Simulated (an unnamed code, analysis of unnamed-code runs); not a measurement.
# V_Li-O_Cl in LiCl (Fm-3m), charge 0, part 2 of 2

Aim: the structure, spin and electronic states of V_Li-O_Cl in LiCl (Fm-3m) with charge 0. The model is a cell of 54 host atoms with 1 site emptied and 1 O put on a site of the host.

unnamed code; plane-wave PAW DFT, PBE; relaxation and single points of a defect supercell.

So far: The starting structure; Relaxing the atoms, PBE.

**3. Levels and charges at this geometry**

Level of this step: plane-wave PAW DFT, PBE; single point of a neutral defect supercell on the structure relaxed with PBE; PAW set soft_1 (unnamed code).

Defect states can disperse in a cell of this size, so the energy is taken again at a 2×2×2 shifted mesh, on the relaxed structure. This run also reports how far each state near the gap is spread.

The sampling is now a 2×2×2 shifted mesh.

Input file q0.point/input.yaml:

```yaml
crystal:
  checkpoint: "../q0.relax_smeared.run"
  host: checkpoint
basis:
  ecutwfc: 420
  xc_grid: 2
hamiltonian:
  xc: pbe
  pseudopotentials: { kind: paw, paw: { folder: soft_1 } }
kpoints:
  mp_grid: { grid: [2, 2, 2], shift: [0.5, 0.5, 0.5] }
scf:
  occupations: { method: fermi_dirac, width: 0.01 }
  max_iter: 60
output:
  forces: true
  eigenvalues: true
  charged_corrections:
    epsilon: 3.15
    static_epsilon: 9.35
    defect_position: [0.583333, 0.583333, 0.416667]
  eigenstates: { localisation: true }
  populations: true
  band_densities: [{ bands: [v1, v1] }, { bands: [c1, c1] }]
  write_density: true
  write_potential: true
  volumetric_format: npy
checkpoint:
  read: "../q0.relax_smeared.run"
  write: "../q0.point.run"
  compress: false
  write_wavefunctions: false
  write_every: 100000
```

Run with:

```
$ dft run input.yaml --threads 4 --pin off --max-ram 7536MiB --backend cpu --events-out ev --progress --plain --runs-dir out
```

Numbers of over 12 decimals in the logs are rounded to 6 here.

Log:

```text
[...]
crystal.checkpoint: the structure is that of <dir>, a `relax` run, at its step 10: its result, under pbe at a charge of 0 e; 53 atoms read, 0 with a starting moment; crystal.structure_sha256 for this input is
[...]
Crystal: 53 atoms, lattice volume = 921.567 Å³
Basis set: ecut = 420 eV, 18053 PW (Γ), exchange–correlation on 150×150×150 points (8 copies of the dense FFT grid, shifted against one another)
Bands: 186, of which v1, the nominal top of the filled ones, is band 133 counted from 1 (132 counted from 0)
Symmetry: 1 space group operations
[...]
k-points: 4 of 8 (time reversal used)
[...]
Stability of the state it starts from, as read at its close in the unpolarized treatment: not read negative (Ritz values of 1 − χ₀K, real part plus size of imaginary part, from 1.2 to 1.4, by its mixing steps under no symmetry)
[...]
SCF iter  14: F=-34045.036846 eV  HF=-34045.036846 eV  |F-HF|=2.79e-9  |Δ(HF+E_count)|=  6.55e-10  Δρ=5.39e-7  dr2=3.46e-9  ethr=3.76e-11  ⟨swp⟩=24.0  Hψ=6848  notcnv=0
SCF 1 converged in 14 iterations: F = -34045.036846 eV  dr2 = 3.46e-9
[...]
SCF converged after 14 iterations
Free energy (F): -34045.036846 eV
[...]
Internal energy: -34045.020507 eV  (E = F + TS)
E sigma→0 (E₀):  -34045.028677 eV
Entropy (-TS):   -0.016339 eV (-0.308 meV/atom)
Fermi energy:    1.360715 eV
[...]
--- Forces (eV/Å), atoms counted from 1 ---
  atom   1  Li     0.00890176     0.00994798     0.00331098
  atom   2  Cl    -0.00522344    -0.00377585     0.01010941
  [... 25 atoms left out ...]
  atom  28  O      0.01347089     0.01151477     0.00005133
  atom  29  Li    -0.01676221    -0.01287426    -0.00127211
  [... 2 atoms left out ...]
  atom  32  Cl     0.00295842     0.03277453     0.00010694
  atom  33  Li    -0.00743246    -0.01472336    -0.00319275
  atom  34  Cl    -0.03995146    -0.00247011    -0.01109346
  atom  35  Li     0.00368163     0.02016404     0.02774693
  [... 8 atoms left out ...]
  atom  44  Cl     0.03308483     0.00221660    -0.00210303
  atom  45  Li    -0.01596360    -0.00679254    -0.00432629
  atom  46  Cl    -0.00158976    -0.04024367    -0.01176669
  atom  47  Li     0.02105852     0.00526033     0.02509205
  [... 6 atoms left out ...]
  max |Σ_I F_I| component: 9.59e-6 eV/Å
--- Band table (eV) ---
[...]
[... further k-points left out ...]
--- Löwdin populations: 53 sites ---
  site symbol       q [e]
     0     Li      2.3319
     1     Cl      7.5913
  [... 25 atoms left out ...]
    27      O      7.0095
    28     Li      2.3137
  [... 2 atoms left out ...]
    31     Cl      7.5632
    32     Li      2.2939
    33     Cl      7.5632
    34     Li      2.2938
  [... 8 atoms left out ...]
    43     Cl      7.5635
    44     Li      2.2939
    45     Cl      7.5639
    46     Li      2.2937
  [... 6 atoms left out ...]
  spilling = 0.005873 (of n_electrons = 266.000000)
--- Band densities, each state counted as filled ---
  window                                       electrons  max residual (eV)  cut levels
  bands: [v1, v1]                               2.000000             1.7e-9           0
  bands: [c1, c1]                               2.000000             1.3e-8           0
```

Wall time 64 s (4 threads of Arm Neoverse V1, shared host); peak memory 3.1 GiB; 4 min of CPU time.

The column dr2 measures how far the density is from self-consistency, as an energy; F and HF (Harris–Foulkes) agree once it is small.

Under PBE at a 2×2×2 shifted mesh the largest force component on this structure is 0.04 eV/Å.

States next to the filling edge at the first k-point, on the run's own zero (eigenstates.tsv). The participation number counts the atoms that a state is spread over, of 53; bands count from 0.

```tsv
spin	band	energy (eV)	occupation	participation	largest share on	share
both	127	1.228	2.00	10.7	O28	0.25
both	128	1.228	2.00	6.7	O28	0.36
both	129	1.257	2.00	14.5	Cl6	0.16
both	130	1.292	2.00	16.0	Cl18	0.10
both	131	1.330	1.91	9.4	O28	0.22
both	132	1.361	0.97	23.7	O28	0.12
both	133	1.382	0.22	7.0	O28	0.35
both	134	7.789	0.00	50.9	Li33	0.03
both	135	8.244	0.00	50.7	Li27	0.03
both	136	8.479	0.00	47.4	Li5	0.03
both	137	8.563	0.00	48.9	Cl2	0.03
```

Löwdin populations of the atoms near the centre, and their excess over far atoms of the same element, which can also hold differences between inequivalent host sites (the log counts sites from 0):

```tsv
atom	distance from the centre (Å)	electrons	excess
O28	1.53	7.010	-
Li45	2.34	2.294	-0.028
Li47	2.35	2.294	-0.029
Li33	2.35	2.294	-0.028
Li35	2.36	2.294	-0.028
Cl44	2.94	7.563	-0.030
Cl32	2.95	7.563	-0.031
Cl46	2.95	7.564	-0.030
```

Valence density in the ac plane at fractional y = 0.583, through the centre, with atoms of Li within 0.45 Å of it. It is the smooth field of the valence electrons, not physical close to the nuclei.

Ten even steps from '_' (0.0 e/Å³) to '@' (1.8 e/Å³), each cell a mean:
```
______________________________________________________________
______________________________________________________________
__....::....____________..::....____________..::::..__________
__..--==++--..________..::====--..__________::==++==::..______
____::++**++--..________..==****==..________..--****++::______
____..::==++--..__________::==++==::__________..--====::..____
________..::::..____________..::::..____________....::....____
______________________----____________________________________
______________________++@@::__________________________________
________________________::..__________________________________
__..::::::..____________....________________..::::..__________
__..--==++--..__________..::::..____________..--====::..______
____::==**++--..________..::::..______________::==++==::..____
____..::====--..______::::......______________..::--==::..____
________..::....______++@@::______________________........____
________________________--..__________________________________
______________________________________________________________
__________________________..__________________________________
__..::::::..____________..::::..____________........__________
__..--==++--..__________::==++==::__________..--==--::________
____::==**++--..________..--****==::________..--++++==::______
____..::====--..__________..--==--::..________..--====::..____
________..::::..____________........____________....::....____
______________________________________________________________
```
Columns run along a (10.9 Å), rows up along c (10.9 Å). Atoms in or near the plane, at fractional coordinates: Li at (0.37, 0.37), Li at (0.37, 0.63).

Electrostatic potential energy in the ac plane at fractional y = 0.583, through the centre, with atoms of Li within 0.45 Å of it. With pseudopotentials it is smooth inside the atoms' cores, unlike the true potential.

Ten even steps from '_' (-14 eV) to '@' (9 eV), each cell a mean:
```
%%####%%%%@@@@@@@@@@%%######%%@@@@@@@@@@%%%%####%%%%@@@@@@@@%%
@@%%%%%%%%@@@@@@@@@@@@%%%%%%%%@@@@@@@@@@@@%%%%%%%%@@@@@@@@@@@@
@@%%####%%%%@@@@@@@@@@@@%%##%%%%@@@@@@@@@@@@%%####%%@@@@@@@@@@
@@%%**::::++%%@@@@@@@@@@##==::++%%@@@@@@@@@@##==..--##%%@@@@@@
%%%%##::____++%%@@@@@@@@%%--____==%%%%%%%%%%%%++..__::##%%%%%%
####%%**--::++##%%%%%%%%%%##--..--##%%%%####%%##++----**%%%%##
++**##%%%%####%%%%##****##%%######%%%%##****##%%%%%%##%%%%%%##
**++**##%%@@@@@@%%##--__..++##%%%%@@%%%%##++++##%%@@@@@@@@%%##
########%%@@@@@@@@%%++..__..**%%@@@@@@%%%%##**##%%%%@@@@@@@@%%
%%%%%%%%%%@@@@@@@@%%%%++----**%%%%@@@@@@@@%%%%%%%%%%@@@@@@@@@@
@@%%######%%@@@@@@@@@@%%%%##%%%%@@@@@@@@@@@@%%####%%@@@@@@@@@@
@@%%**::::++%%@@@@%%%%%%%%%%%%@@@@@@@@@@@@@@%%**----**%%@@@@@@
%%%%##::____++%%%%######%%%%%%@@@@@@@@@@@@@@@@##::__--##%%%%%%
##%%%%##==::++##%%##==..--**%%@@@@@@@@@@@@@@@@@@##++==##%%%%##
****##%%%%%%%%%%%%##==____::##%%@@@@@@@@@@@@@@@@@@@@%%%%%%%%##
****##%%%%@@@@@@@@%%##==::::**%%@@@@@@@@@@@@@@@@@@@@@@@@@@%%##
######%%%%@@@@@@@@@@%%%%##**##%%%%@@@@@@@@@@@@@@@@@@@@@@@@@@%%
%%%%%%%%%%@@@@@@@@@@@@@@%%%%%%%%@@@@@@@@@@@@@@@@@@@@@@@@@@@@@@
@@%%######%%@@@@@@@@@@@@%%****%%%%@@@@@@@@@@@@%%%%@@@@@@@@@@@@
@@%%**::::++%%@@@@@@@@@@##--..--##%%@@@@@@@@%%**==++##@@@@@@@@
%%%%##::__..++%%%%%%%%%%%%==____--##%%%%%%%%%%**::__--##%%%%%%
####%%##--::++##%%######%%##++--==##%%##########**----##%%%%##
****##%%%%####%%%%##****##%%%%%%%%%%%%##**++**##%%%%##%%%%%%##
******%%%%@@@@@@%%%%##****##%%@@@@@@@@%%##****##%%%%@@@@@@%%##
```
Columns run along a (10.9 Å; values clipped at the 3rd and 97th percentile), rows up along c (10.9 Å). Atoms in or near the plane, at fractional coordinates: Li at (0.37, 0.37), Li at (0.37, 0.63).

From the caveats of place-levels on the PBE run of this state at a 2×2×2 shifted mesh, each cut to its opening words:

- charge 0: its alignment with the host at atomic sites is doubtful: the cell is too small to show whether the defect's potential has decayed: take a larger one
- charge 0: the far atoms show a dipole or second moment of the defect's charge, for which the correction takes or leaves out 0.252 eV: further moments aren't read, and [...]

**4. Summary of results**

```yaml
charge: 0
total_moment: none, the run has no spin polarisation
energy_over_the_lowest_state_of_this_charge_uncorrected: 0.45 eV
energy_gained_in_the_first_finished_relaxation_of_this_state_as_set_up: 0.85 eV, from the randomly displaced start
largest_displacement_from_the_ideal_sites: 0.60 Å
atoms_nearest_to_the_centre: O 1.53, Li 2.34, Li 2.35, Li 2.35, Li 2.36, Cl 2.94, Cl 2.95, Cl 2.95, Cl 2.96 Å
states_at_the_filling_edge: filled in part
```

**Reading.** At charge 0 the cell relaxes by 0.85 eV from its start (a figure that depends in part on that start) in its first finished relaxation; after the last one (PBE) atoms stand up to 0.60 Å from the ideal sites. place-levels (PBE) holds charge 0 at 2 μB (lowest) and 0 μB (0.45 eV over the lowest), and puts (+1/0) at -0.13 eV above the valence top, with a gap of 6.26 eV. Another run of this charge, with another spin or start, lies 0.45 eV lower under PBE at a 2×2×2 shifted mesh, so this is not the ground state. The energy fell by 0.845 eV from the randomly displaced start; against the sites as typed, Li47 ends farthest off, by 0.60 Å, once the mean shift is taken out. Under PBE at a 2×2×2 shifted mesh, some levels at the filling edge are filled in part, under a smearing of 0.01 eV. Limits: PBE makes the gap too small and tends to spread out bound carriers.

[Logs are printed without paths, hosts, clocks, repeated set-up lines and the standing remarks that a program may print on its own settings, such as how far it seeks lower states.]

[Hosts, paths, dates, database ids (printed as entryN), source tags and the programs' standing remarks are cut or masked in the printed files.]

[A defect's name tells the site on which it was built; relaxed atoms can leave that site.]

[For some hosts the program warned that the k-mesh of the response run may be too coarse for force constants and the static dielectric constant; such warnings are not shown here.]
